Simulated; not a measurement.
## Magnetic state of EuOF from several starts

A self-consistent run ends on one state, which hangs on the start. Several orders of EuOF are therefore started and their energies compared.

Method: PBE with U = 7.8 eV on Eu f; plane-wave spin-polarised DFT, collinear, default PAW files, self-consistent single point.

### Step 1. The starting structure

It takes space group R-3m (No. 166, trigonal). The conventional cell has a = 3.908 Å, b = 3.908 Å, c = 19.264 Å, α = 90.00°, β = 90.00°, γ = 120.00°. Eu has 4 O at 2.31 to 2.34 Å and 4 F at 2.47 to 2.48 Å nearest. O has 4 Eu at 2.31 to 2.34 Å nearest. Nearest to F lie 4 Eu at 2.47 to 2.48 Å. Farther neighbours and most contacts between anions are not listed.

### Step 2. Start 1: ferro ++

The density is converged from the given moments; the state reached depends on that start.

All moments start parallel, the simplest order.

input.yaml reads:

```yaml
crystal:
  lattice:
    - [1.9540003544, 1.1281426306, 6.4211844154]
    - [-1.9540003544, 1.1281426306, 6.4211844154]
    - [0.0, -2.2562852612, 6.4211844154]
  atoms:
    - { symbol: Eu, position: [0.24257237, 0.24257237, 0.24257237], spin: 7.0 }
    - { symbol: Eu, position: [0.75742763, 0.75742763, 0.75742763], spin: 7.0 }
    - { symbol: O, position: [0.1226381, 0.1226381, 0.1226381] }
    - { symbol: O, position: [0.8773619, 0.8773619, 0.8773619] }
    - { symbol: F, position: [0.62938226, 0.62938226, 0.62938226] }
    - { symbol: F, position: [0.37061774, 0.37061774, 0.37061774] }
magnetization:
  spin_polarized: true
kpoints:
  mp_grid: { grid: [8, 8, 8] }
hamiltonian:
  xc: pbe
  hubbard:
    sites: [{ species: Eu, l: f, u_eff: 7.8 }]
    projectors: ortho-atomic
scf:
  occupations: { method: fermi_dirac, width: 0.05 }
  lower_state_search: "off"
checkpoint:
  write: ground.run
  compress: false
  write_wavefunctions: false
  write_every: 100000
output:
  write_density: true
  write_potential: true
  elf: true
  volumetric_format: npy
```

On the command line:

```sh
dft run input.yaml --threads 4 --pin off --max-ram 8192MiB --backend cpu --events-out ev --progress --plain --runs-dir out
```

Numbers of over 12 decimals in the logs are rounded to 6 here.

The program printed:

```text
basis.fft_grid_basis auto: the FFT boxes are laid along the combinations [[1, -1, 0], [0, 1, 0], [0, -1, 1]] of the cell's own vectors, 3.908, 6.806 and 3.908 Å long. The dense box has 27×48×27 points. Along the cell's own vectors, as sized, it would have 48×48×48, 3.16 times as many. Of the 12 symmetry operations that the crystal satisfies within crystal.symmetry.tolerance (time reversal apart; of a slab, those that [...]
Engine: dft, aarch64-unknown-linux-gnu
Pseudopotentials: kind: paw
Pseudopotential: Eu, paw, valence charge 17, recommended cutoff 420 eV (normal), Eu.paw
Pseudopotential: O, paw, valence charge 6, recommended cutoff 420 eV (normal), O.paw
Pseudopotential: F, paw, valence charge 7, recommended cutoff 420 eV (normal), F.paw
Functional definition: PBE
  parameter kappa = 0.804
  parameter beta = 0.066725
  exchange = pbe_x(kappa = kappa, mu = beta*pi^2/3)
  correlation = pbe_c(beta = beta)
Crystal: 6 atoms, lattice volume = 84.929 Å³
Basis set: ecut = 420 eV, 1701 PW (Γ), FFT grids on a1−a2, a2, −a2+a3
Bands: 45, of which v1, the nominal top of the filled ones, is band 30 counted from 1 (29 counted from 0)
Symmetry: 12 space group operations
Space group: R-3m (ITA 166), of the structure as read, at distance tolerance 4.4e-5 Å
Magnetic group: BNS 166.97 (UNI 1327), of the structure as read, at distance tolerance 4.4e-5 Å
k-points: 65 of 512
Non-local potential: Eu, projectors of the file, l = 0: 3, l = 1: 2, l = 2: 2, l = 3: 3
Non-local potential: O, projectors of the file, l = 0: 2, l = 1: 2, l = 2: 1
Non-local potential: F, projectors of the file, l = 0: 2, l = 1: 2, l = 2: 1
PAW form: soft (Blöchl's): semilocal exchange-correlation on the pseudo side does not see the compensation charge
PAW one-centre angular grid: Eu, 590 points (default); XC on 64 Gauss nodes
PAW one-centre angular grid: O, 110 points (default); XC on 64 Gauss nodes
PAW one-centre angular grid: F, 110 points (default); XC on 64 Gauss nodes
Initial density: superposition of atomic densities (chi_scale 0.1, normalization cell)
Starting moments: Σ|m| = 14 μB on 2 of 6 sites
Initial wavefunctions: pseudopotential atomic-orbital guess
Functional: x = pbe(κ = 0.804, μ = 0.219515), c = pbe(β = 0.066725)
SCF iter   1: F=—  HF=-20287.786752 eV  |F-HF|=—  |Δ(HF+E_count)|=         —  Δρ=2.52e-1 (↑2.13e-1 ↓2.52e-1)  dr2=2.09e1  dr2_m=3.82e1  M=12.000 μB ∫|m|=12.915 μB  β_m=1.00  ethr=3.10e-3  ⟨swp⟩=5.9  Hψ=21376  notcnv=0  defer=6
preconditioner: auto → Kerker (q_TF=auto, 2.575 Å⁻¹)  [metal: Δε(μ)=0.002 eV  Ē_g=16.380 eV  σ=0.050 eV  W_gap=0.01  n_scr=28 (ndim 8)  ℏωp=30.2 eV  f_vac=0.000  D(μ)=11.80/eV (n_scr^D=178)]
spin=Collinear: Kerker preconditioning applied to the charge; magnetization (m = ρ↑ − ρ↓) channel mixes plain (no charge-response kernel on spin).
SCF iter   2: F=—  HF=-20276.391433 eV  |F-HF|=—  |Δ(HF+E_count)|=    1.14e1  Δρ=4.73e-2 (↑4.70e-2 ↓4.73e-2)  dr2=3.66e0  dr2_m=1.13e0  M=12.000 μB ∫|m|=13.609 μB  β_m=1.00  ethr=3.10e-3  ⟨swp⟩=3.0  Hψ=15445  notcnv=0  defer=335
SCF iter   3: F=—  HF=-20279.426180 eV  |F-HF|=—  |Δ(HF+E_count)|=    3.03e0  Δρ=2.51e-2 (↑2.51e-2 ↓1.65e-2)  dr2=1.90e0  dr2_m=6.05e-2  M=12.000 μB ∫|m|=13.228 μB  β_m=0.30  ethr=3.10e-3  ⟨swp⟩=3.7  Hψ=15190  notcnv=0  defer=376
SCF iter   4: F=—  HF=-20285.432432 eV  |F-HF|=—  |Δ(HF+E_count)|=    6.01e0  Δρ=1.80e-2 (↑1.80e-2 ↓1.69e-2)  dr2=5.98e-1  dr2_m=8.08e-2  M=12.000 μB ∫|m|=13.141 μB  β_m=0.30  ethr=3.10e-3  ⟨swp⟩=3.0  Hψ=10065  notcnv=0  defer=376
SCF iter   5: F=—  HF=-20288.790282 eV  |F-HF|=—  |Δ(HF+E_count)|=    3.36e0  Δρ=1.18e-2 (↑1.18e-2 ↓1.17e-2)  dr2=3.73e-1  dr2_m=1.61e-2  M=12.000 μB ∫|m|=13.361 μB  β_m=1.00  ethr=9.97e-4  ⟨swp⟩=3.3  Hψ=12933  notcnv=0  defer=350
SCF iter   6: F=—  HF=-20290.377549 eV  |F-HF|=—  |Δ(HF+E_count)|=    1.59e0  Δρ=1.88e-2 (↑1.88e-2 ↓5.44e-3)  dr2=2.46e-1  dr2_m=9.87e-2  M=12.000 μB ∫|m|=12.802 μB  β_m=0.30  ethr=6.22e-4  ⟨swp⟩=3.5  Hψ=13612  notcnv=0  defer=355
SCF iter   7: F=—  HF=-20291.219717 eV  |F-HF|=—  |Δ(HF+E_count)|=   8.42e-1  Δρ=1.54e-2 (↑1.54e-2 ↓5.19e-3)  dr2=1.33e-1  dr2_m=7.58e-2  M=12.000 μB ∫|m|=12.690 μB  β_m=0.30  ethr=4.11e-4  ⟨swp⟩=4.2  Hψ=13636  notcnv=0  defer=348
SCF iter   8: F=—  HF=-20291.684502 eV  |F-HF|=—  |Δ(HF+E_count)|=   4.65e-1  Δρ=1.19e-2 (↑1.19e-2 ↓5.68e-3)  dr2=5.92e-2  dr2_m=5.78e-2  M=12.000 μB ∫|m|=12.594 μB  β_m=0.30  ethr=2.21e-4  ⟨swp⟩=3.5  Hψ=12962  notcnv=0  defer=349
SCF iter   9: F=—  HF=-20291.961857 eV  |F-HF|=—  |Δ(HF+E_count)|=   2.77e-1  Δρ=1.38e-2 (↑1.38e-2 ↓4.00e-3)  dr2=1.07e-1  dr2_m=5.98e-2  M=12.000 μB ∫|m|=12.480 μB  β_m=0.30  ethr=9.86e-5  ⟨swp⟩=2.9  Hψ=12151  notcnv=0  defer=339
SCF iter  10: F=—  HF=-20292.113140 eV  |F-HF|=—  |Δ(HF+E_count)|=   1.51e-1  Δρ=1.08e-2 (↑1.08e-2 ↓3.71e-3)  dr2=5.73e-2  dr2_m=3.96e-2  M=12.000 μB ∫|m|=12.430 μB  β_m=0.30  ethr=9.86e-5  ⟨swp⟩=3.4  Hψ=10958  notcnv=0  defer=332
[...]
spin-set hold released at iteration 12 (site moments contracting): the magnetisation degrees of freedom join the quasi-Newton model from the next iteration; the mixer history was flushed
[...]
SCF iter  14: F=—  HF=-20292.315017 eV  |F-HF|=—  |Δ(HF+E_count)|=   4.42e-2  Δρ=1.56e-3 (↑8.58e-4 ↓1.56e-3)  dr2=1.53e-3  dr2_m=6.82e-4  M=12.000 μB ∫|m|=12.301 μB  β_m=0.68  ethr=8.27e-7  ⟨swp⟩=3.0  Hψ=13775  notcnv=0  defer=327
SCF iter  15: F=—  HF=-20292.317718 eV  |F-HF|=—  |Δ(HF+E_count)|=   2.70e-3  Δρ=7.07e-4 (↑7.07e-4 ↓2.28e-4)  dr2=4.12e-4  dr2_m=1.09e-4  M=12.000 μB ∫|m|=12.276 μB  β_m=0.84  ethr=8.27e-7  ⟨swp⟩=2.6  Hψ=11139  notcnv=0  defer=327
SCF iter  16: F=—  HF=-20292.319256 eV  |F-HF|=—  |Δ(HF+E_count)|=   1.54e-3  Δρ=5.34e-4 (↑5.34e-4 ↓2.97e-4)  dr2=2.10e-4  dr2_m=6.30e-5  M=12.000 μB ∫|m|=12.276 μB  β_m=0.92  ethr=6.87e-7  ⟨swp⟩=2.0  Hψ=9875  notcnv=0  defer=327
SCF iter  17: F=—  HF=-20292.320910 eV  |F-HF|=—  |Δ(HF+E_count)|=   1.65e-3  Δρ=4.05e-4 (↑4.05e-4 ↓2.14e-4)  dr2=1.16e-4  dr2_m=3.01e-5  M=12.000 μB ∫|m|=12.274 μB  β_m=0.42  ethr=3.51e-7  ⟨swp⟩=2.1  Hψ=10607  notcnv=0  defer=327
SCF iter  18: F=—  HF=-20292.321888 eV  |F-HF|=—  |Δ(HF+E_count)|=   9.78e-4  Δρ=2.50e-4 (↑2.50e-4 ↓1.16e-4)  dr2=3.37e-5  dr2_m=1.85e-5  M=12.000 μB ∫|m|=12.272 μB  β_m=0.98  ethr=1.93e-7  ⟨swp⟩=2.7  Hψ=11139  notcnv=0  defer=327
SCF iter  19: F=—  HF=-20292.322568 eV  |F-HF|=—  |Δ(HF+E_count)|=   6.80e-4  Δρ=1.06e-4 (↑1.05e-4 ↓1.06e-4)  dr2=2.77e-5  dr2_m=1.98e-7  M=12.000 μB ∫|m|=12.274 μB  β_m=0.97  ethr=5.62e-8  ⟨swp⟩=3.1  Hψ=13356  notcnv=0  defer=327
SCF iter  20: F=—  HF=-20292.322579 eV  |F-HF|=—  |Δ(HF+E_count)|=   1.14e-5  Δρ=7.13e-5 (↑7.13e-5 ↓6.23e-5)  dr2=1.29e-5  dr2_m=1.17e-7  M=12.000 μB ∫|m|=12.274 μB  β_m=0.89  ethr=4.62e-8  ⟨swp⟩=2.0  Hψ=9244  notcnv=0  defer=327
SCF iter  21: F=—  HF=-20292.322581 eV  |F-HF|=—  |Δ(HF+E_count)|=   1.82e-6  Δρ=1.75e-5 (↑1.73e-5 ↓1.75e-5)  dr2=2.61e-6  dr2_m=1.58e-8  M=12.000 μB ∫|m|=12.274 μB  β_m=0.95  ethr=2.15e-8  ⟨swp⟩=2.0  Hψ=8611  notcnv=0  defer=327
SCF iter  22: F=—  HF=-20292.322584 eV  |F-HF|=—  |Δ(HF+E_count)|=   2.68e-6  Δρ=6.12e-6 (↑6.12e-6 ↓4.99e-6)  dr2=2.80e-7  dr2_m=7.27e-9  M=12.000 μB ∫|m|=12.274 μB  β_m=0.97  ethr=4.35e-9  ⟨swp⟩=2.0  Hψ=7899  notcnv=0  defer=327
SCF iter  23: F=-20292.322584 eV  HF=-20292.322584 eV  |F-HF|=3.83e-8  |Δ(HF+E_count)|=   1.29e-7  Δρ=2.44e-6 (↑2.44e-6 ↓2.15e-6)  dr2=6.97e-8  dr2_m=2.96e-10  M=12.000 μB ∫|m|=12.274 μB  ethr=1.67e-10  ⟨swp⟩=9.8  Hψ=23391  notcnv=0
SCF 1 converged in 23 iterations: F = -20292.322584 eV  dr2 = 6.97e-8
  greatest PAW one-centre occupation: 0.999 electrons in one spin orbital (limit 2), on the Eu atom at site 1 (counted from 0), in its partial waves of l = 0
SCF converged after 23 iterations
Magnetization: 12.0000 μB (36.0000 up, 24.0000 down)
Absolute magnetization: 12.2735 μB (∫|ρ↑−ρ↓|, with the PAW one-centre terms)
Spin contamination: 0.0203 ħ² per cell (⟨S²⟩ above its minimum at these occupations)
Per-site moments (μB) at R_I (Å): [(5.870618, 0.953024), (5.870618, 0.953024), (-0.051601, 0.953024), (-0.051601, 0.953024), (-0.010535, 1.017476), (-0.010535, 1.017476)]
Free energy (F): -20292.322584 eV
Harris-Foulkes:  -20292.322584 eV  (|F-HF|=3.83e-8)
Internal energy: -20292.322584 eV  (E = F + TS)
E sigma→0 (E₀):  -20292.322584 eV
Fermi energy:    11.023320 eV
--- Per-component energies (eV) ---
  E_band       = -64.376959
  E_kinetic    = 1508.706204
  E_local      = -5081.285997  (includes V_loc(G=0)·N_el)
  E_nonlocal   = 1093.118625
  E_hartree    = 1934.549721
  E_xc         = -686.060654
  E_vxc        = -829.710372  (∫ρ·V_xc dr)
  E_hubbard    = 0.800944  (on-site DFT+U / exact-exchange correction)
  E_vhub       = -45.941622  (the Hubbard potential's part of the band-sum identity)
  E_paw        = -13442.373366  (= ΣΔE_a)
  E_vpaw       = -578.376177  (= ΣTr[D̂ρ^β])
  E_aug_tail   = 0.008982  (compensation charges beyond the density's cutoff)
  E_ewald      = -5619.787043
  E_smearing   = -0.000000  (= −TS)
  E_closure    = 0.000000  (closes the sum)
  Σ components = -20292.322584   (vs F -20292.322584, Δ=0.00e0)
--- Band table (eV; the first three rows and the last of 130) ---
  k-point 0 ↑: bands = [... 26 lower, 5.2855, 6.0171, 6.0171, 6.1851, 8.0933, 8.4521, 8.4521, 8.9733, ... 11 higher]
  k-point 1 ↑: bands = [... 26 lower, 5.4102, 6.0848, 6.1330, 6.1389, 8.1245, 8.3883, 8.4172, 8.8372, ... 11 higher]
  k-point 2 ↑: bands = [... 26 lower, 5.5282, 6.1037, 6.2611, 6.3963, 7.8351, 8.2788, 8.4755, 8.8482, ... 11 higher]
  k-point 64 ↓: bands = [... 26 lower, 15.9052, 16.3507, 16.3507, 16.6680, 16.6680, 16.7125, 16.7792, 16.7792, ... 11 higher]
Occupation matrices written to <dir>
```

The job ended after 16 s (4 threads of Arm Neoverse V2, shared host; peak memory 0.71 GiB).

In the SCF lines HF is the Harris–Foulkes energy and dr2 the Hartree energy of the density residual, in eV; the loop may stop once dr2 is under the threshold and the program's other checks hold. Hψ counts applications of the Hamiltonian.

Site moment by atom:

| atom | site moment (μB) |
| --- | --- |
| Eu1 | 5.87 |
| Eu2 | 5.87 |
| O3 | -0.05 |
| O4 | -0.05 |
| F5 | -0.01 |
| F6 | -0.01 |

The run ends ferromagnetic, with moments up to 5.87 μB.

Spin density in the ac plane of the conventional cell at fractional y = 0.000, with atoms of Eu and O and F within 0.2 Å of it.

Ten even steps from '0' (0 e/Å³) to '9' (10 e/Å³), each cell a mean:
```
00000000000000
00000000000000
00000000000000
00000000000000
00000000000000
95100000000027
21000000000002
00000000000000
00000000000000
00000000000000
00000000000000
00000000000000
00000000000000
00000000000000
00000000000000
00000000000000
00000000000000
53000000000014
74100000000025
00000000000000
00000000000000
00000000000000
00000000000000
00000000000000
```
Columns run along a (3.9 Å), rows up along c (19.3 Å), edges of the conventional cell, whose origin can differ from the input's. Atoms in or near the plane, at fractional coordinates: Eu at (0.00, 0.24), Eu at (0.00, 0.76), O at (0.00, 0.12), O at (0.00, 0.88), F at (0.00, 0.63), F at (0.00, 0.37).

Valence density in the ac plane of the conventional cell at fractional y = 0.000, with atoms of Eu and O and F within 0.2 Å of it. It is the smooth field of the valence electrons, not physical close to the nuclei.

Values in e/Å³, 24 rows by 14 columns, each cell a mean:
```
 0  0  0  0  0  0  0  0  0  0  0  0  0  0
 0  0  0  0  0  0  0  0  0  0  0  0  0  0
 5  4  1  0  0  0  0  0  0  0  0  1  2  4
 3  2  1  0  0  0  0  0  0  0  0  0  1  3
 1  1  1  0  0  0  0  0  0  0  0  0  1  1
10  7  3  1  0  0  0  0  0  0  1  2  5  9
 4  3  2  1  0  0  0  0  0  0  0  1  2  4
 1  0  0  0  0  0  0  0  0  0  0  0  0  0
 9  5  2  0  0  0  0  0  0  0  0  1  3  7
 4  2  1  0  0  0  0  0  0  0  0  0  1  3
 0  0  0  0  0  0  0  0  0  0  0  0  0  0
 0  0  0  0  0  0  0  0  0  0  0  0  0  0
 0  0  0  0  0  0  0  0  0  0  0  0  0  0
 0  0  0  0  0  0  0  0  0  0  0  0  0  0
 6  4  1  0  0  0  0  0  0  0  0  1  2  5
 6  4  1  0  0  0  0  0  0  0  0  1  2  5
 0  0  0  0  0  0  0  0  0  0  0  0  0  0
 7  5  2  1  0  0  0  0  0  0  0  1  3  6
 8  6  3  1  0  0  0  0  0  0  0  2  4  7
 1  1  0  0  0  0  0  0  0  0  0  0  0  1
 5  3  1  0  0  0  0  0  0  0  0  1  2  4
 4  3  1  0  0  0  0  0  0  0  0  1  2  3
 0  0  0  0  0  0  0  0  0  0  0  0  0  0
 0  0  0  0  0  0  0  0  0  0  0  0  0  0
```
Columns run along a (3.9 Å), rows up along c (19.3 Å), edges of the conventional cell, whose origin can differ from the input's. Atoms in or near the plane, at fractional coordinates: Eu at (0.00, 0.24), Eu at (0.00, 0.76), O at (0.00, 0.12), O at (0.00, 0.88), F at (0.00, 0.63), F at (0.00, 0.37).

ELF in the ac plane of the conventional cell at fractional y = 0.000, with atoms of Eu and O and F within 0.2 Å of it. It is the smooth field of the valence electrons, not physical close to the nuclei.

Values, 24 rows by 14 columns, each cell a mean:
```
0.06 0.04 0.02 0.02 0.04 0.07 0.09 0.10 0.09 0.06 0.03 0.02 0.03 0.05
0.56 0.48 0.31 0.12 0.07 0.10 0.15 0.16 0.13 0.07 0.07 0.19 0.39 0.53
0.62 0.74 0.76 0.50 0.19 0.14 0.21 0.24 0.17 0.11 0.29 0.64 0.77 0.68
0.66 0.69 0.65 0.45 0.18 0.08 0.07 0.08 0.06 0.09 0.28 0.55 0.68 0.68
0.49 0.45 0.33 0.16 0.10 0.19 0.35 0.40 0.28 0.12 0.09 0.23 0.38 0.47
0.34 0.59 0.76 0.58 0.22 0.13 0.21 0.24 0.16 0.12 0.36 0.70 0.73 0.47
0.62 0.67 0.63 0.38 0.12 0.07 0.11 0.13 0.10 0.07 0.20 0.50 0.67 0.65
0.39 0.34 0.24 0.10 0.04 0.08 0.17 0.21 0.15 0.07 0.06 0.15 0.28 0.37
0.67 0.75 0.74 0.48 0.14 0.03 0.03 0.03 0.03 0.06 0.27 0.62 0.76 0.71
0.69 0.68 0.54 0.26 0.08 0.09 0.14 0.15 0.12 0.08 0.12 0.38 0.62 0.70
0.15 0.11 0.06 0.05 0.08 0.13 0.18 0.19 0.17 0.12 0.06 0.05 0.08 0.13
0.01 0.02 0.03 0.06 0.08 0.11 0.12 0.13 0.11 0.09 0.07 0.04 0.02 0.01
0.02 0.02 0.03 0.05 0.09 0.11 0.14 0.15 0.13 0.11 0.07 0.05 0.03 0.02
0.27 0.21 0.11 0.06 0.08 0.14 0.19 0.20 0.17 0.11 0.06 0.07 0.15 0.24
0.70 0.73 0.65 0.34 0.10 0.07 0.11 0.12 0.09 0.06 0.17 0.50 0.70 0.72
0.70 0.73 0.67 0.41 0.13 0.04 0.04 0.04 0.03 0.05 0.22 0.55 0.72 0.72
0.35 0.31 0.21 0.08 0.05 0.11 0.21 0.23 0.16 0.06 0.04 0.14 0.26 0.33
0.54 0.68 0.71 0.48 0.15 0.07 0.09 0.10 0.08 0.08 0.28 0.61 0.72 0.61
0.45 0.63 0.72 0.51 0.19 0.14 0.27 0.32 0.23 0.14 0.31 0.63 0.72 0.55
0.45 0.40 0.28 0.14 0.08 0.16 0.29 0.34 0.25 0.12 0.09 0.20 0.34 0.43
0.64 0.73 0.73 0.53 0.20 0.07 0.06 0.07 0.07 0.11 0.34 0.64 0.75 0.69
0.68 0.75 0.70 0.42 0.15 0.13 0.23 0.27 0.20 0.13 0.23 0.57 0.75 0.73
0.43 0.35 0.21 0.08 0.05 0.08 0.12 0.13 0.11 0.07 0.05 0.12 0.27 0.40
0.03 0.02 0.01 0.02 0.04 0.06 0.08 0.09 0.07 0.05 0.03 0.02 0.01 0.02
```
Columns run along a (3.9 Å), rows up along c (19.3 Å), edges of the conventional cell, whose origin can differ from the input's. Atoms in or near the plane, at fractional coordinates: Eu at (0.00, 0.24), Eu at (0.00, 0.76), O at (0.00, 0.12), O at (0.00, 0.88), F at (0.00, 0.63), F at (0.00, 0.37).

### Step 3. Run 2 (antiferro +−)

Opposed moments come next; the k mesh has the same density, so that energies compare.

input.yaml: that of step 2 with these lines changed.

```diff
@@ -7,3 +7,3 @@
     - { symbol: Eu, position: [0.24257237, 0.24257237, 0.24257237], spin: 7.0 }
-    - { symbol: Eu, position: [0.75742763, 0.75742763, 0.75742763], spin: 7.0 }
+    - { symbol: Eu, position: [0.75742763, 0.75742763, 0.75742763], spin: -7.0 }
     - { symbol: O, position: [0.1226381, 0.1226381, 0.1226381] }
@@ -29,6 +29 @@
   write_every: 100000
-output:
-  write_density: true
-  write_potential: true
-  elf: true
-  volumetric_format: npy
```

The program printed:

```text
[...]
Crystal: 6 atoms, lattice volume = 84.929 Å³
Basis set: ecut = 420 eV, 1701 PW (Γ), FFT grids on a1−a3, a2−a3, a3
Bands: 45, of which v1, the nominal top of the filled ones, is band 30 counted from 1 (29 counted from 0)
Symmetry: 6 space group operations
[...]
k-points: 65 of 512 (time reversal used)
[...]
Starting moments: Σ|m| = 14 μB on 2 of 6 sites
Starting magnetic order: antiferromagnet; an inversion exchanges its spin sublattices: spin-degenerate at every k-point
[...]
SCF iter   1: F=—  HF=-20287.957625 eV  |F-HF|=—  |Δ(HF+E_count)|=         —  Δρ=2.33e-1 (↑2.33e-1 ↓2.33e-1)  dr2=2.12e1  dr2_m=3.80e1  M=-0.000 μB ∫|m|=12.681 μB  β_m=1.00  ethr=3.10e-3  ⟨swp⟩=6.0  Hψ=20778  notcnv=0  defer=137
[...]
SCF iter   2: F=—  HF=-20276.579737 eV  |F-HF|=—  |Δ(HF+E_count)|=    1.14e1  Δρ=4.29e-2 (↑4.29e-2 ↓4.29e-2)  dr2=5.10e0  dr2_m=6.41e-1  M=0.000 μB ∫|m|=12.910 μB  β_m=1.00  ethr=3.10e-3  ⟨swp⟩=3.0  Hψ=15924  notcnv=0  defer=1270
[...]
spin=Collinear: Resta preconditioning applied to the charge; magnetization (m = ρ↑ − ρ↓) channel mixes plain (no charge-response kernel on spin).
SCF iter   3: F=—  HF=-20280.234148 eV  |F-HF|=—  |Δ(HF+E_count)|=    3.65e0  Δρ=1.71e-2 (↑1.71e-2 ↓1.71e-2)  dr2=8.17e-1  dr2_m=8.56e-3  M=0.000 μB ∫|m|=13.006 μB  β_m=1.00  ethr=3.10e-3  ⟨swp⟩=3.0  Hψ=10865  notcnv=0  defer=1233
[...]
SCF iter  21: F=-20292.324013 eV  HF=-20292.324013 eV  |F-HF|=8.51e-8  |Δ(HF+E_count)|=   2.45e-8  Δρ=5.41e-6 (↑5.33e-6 ↓5.41e-6)  dr2=9.05e-8  dr2_m=1.10e-10  M=-0.000 μB ∫|m|=12.221 μB  ethr=1.95e-11  ⟨swp⟩=1.8  Hψ=15889  notcnv=0
SCF 1 converged in 21 iterations: F = -20292.324013 eV  dr2 = 9.05e-8
[...]
SCF converged after 21 iterations
an eigenvalue changed by more than its tolerance at an iteration that met the thresholds in force, so the SCF went on 2 times, its first undamped step at iteration 20: the last check found none over its tolerance
Magnetization: -0.0000 μB (30.0000 up, 30.0000 down)
Absolute magnetization: 12.2219 μB (∫|ρ↑−ρ↓|, with the PAW one-centre terms)
[...]
Per-site moments (μB) at R_I (Å): [(5.871418, 0.953024), (-5.871421, 0.953024), (0.023565, 0.953024), (-0.023563, 0.953024), (-0.00414164, 1.017476), (0.00414149, 1.017476)]
Free energy (F): -20292.324013 eV
[...]
Internal energy: -20292.324013 eV  (E = F + TS)
E sigma→0 (E₀):  -20292.324013 eV
Fermi energy:    11.020371 eV
[...]
Occupation matrices written to <dir>
```

Elapsed: 25 s, on 4 threads; peak memory 0.71 GiB; 97 s of CPU time.

Site moment by atom:

| atom | site moment (μB) |
| --- | --- |
| Eu1 | 5.87 |
| Eu2 | -5.87 |
| O3 | 0.02 |
| O4 | -0.02 |
| F5 | 0.00 |
| F6 | 0.00 |

The run ends antiferromagnetic, with moments up to 5.87 μB, 0.238 meV an atom below the first run in free energy.

(Part 1 of 2 ends here.)

[Logs and program files are shortened in this print: banners, set-up blocks, solver, clock and traceback lines can be left out without a mark of their own.]

[Logs are printed without paths, hosts, clocks, repeated set-up lines and the standing remarks that a program may print on its own settings, such as how far it seeks lower states.]

[Hosts, paths, dates, database ids (printed as entryN), source tags and the programs' standing remarks are cut or masked in the printed files.]

[Where a cell is said to come from a database of computed structures, the database is the Materials Project.]
